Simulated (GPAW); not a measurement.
Planning a run of GPAW 26.7.0 on KZnF3 (Pm-3m). The input:

```python
import json
import numpy as np
from gpaw.mpi import world
from gpaw.response.g0w0 import G0W0

gw = G0W0('full.gpw',
    filename='gw',
    kpts=[0, 9],
    bands=(19, 23),
    ecut=48,
    nbands=50,
    integrate_gamma='WS',
    ppa=True)
gw.calculate()
res = {mode: {k: v for k, v in r.items() if k != 'sigma_eskwn'}
       for mode, r in gw.all_results.items()}

if world.rank == 0:
    with open('result.json', 'w') as f:
        json.dump(res, f, default=lambda x: x.tolist())
```

```sh
mpirun -n 4 gpaw python run.py
```

The stored states that it reads are on a 4×4×4 mesh. The structure is cubic, space group Pm-3m (No. 221). Conventional cell: a = 4.050 Å, b = 4.050 Å, c = 4.050 Å, α = 90.00°, β = 90.00°, γ = 90.00°. Nearest to K lie 12 F at 2.86 Å. Zn has 6 F at 2.03 Å nearest. Nearest to F lie 2 Zn at 2.03 Å and 4 K at 2.86 Å. Farther neighbours and most contacts between anions are not listed.

Q: Estimate wall time and host memory on 4 MPI ranks of Arm Neoverse N1, shared host.

It took 34 s; on shared hardware allow 17 s to 68 s. Peak host memory was 1.6 GiB.

The screening grows as filled bands × empty bands × pairs of k points, times the square of the screening basis for the matrix.

[Paths, hosts, dates, memory and timing lines, banners, echoed tables and standing remarks are left out of the program output.]

[Logs are printed without paths, hosts, clocks, repeated set-up lines and the standing remarks that a program may print on its own settings, such as how far it seeks lower states.]

[Runs of the session that timed out or met a known fault of the program may be left out.]

[Hosts, paths, dates, database ids (printed as entryN), source tags and the programs' standing remarks are cut or masked in the printed files.]
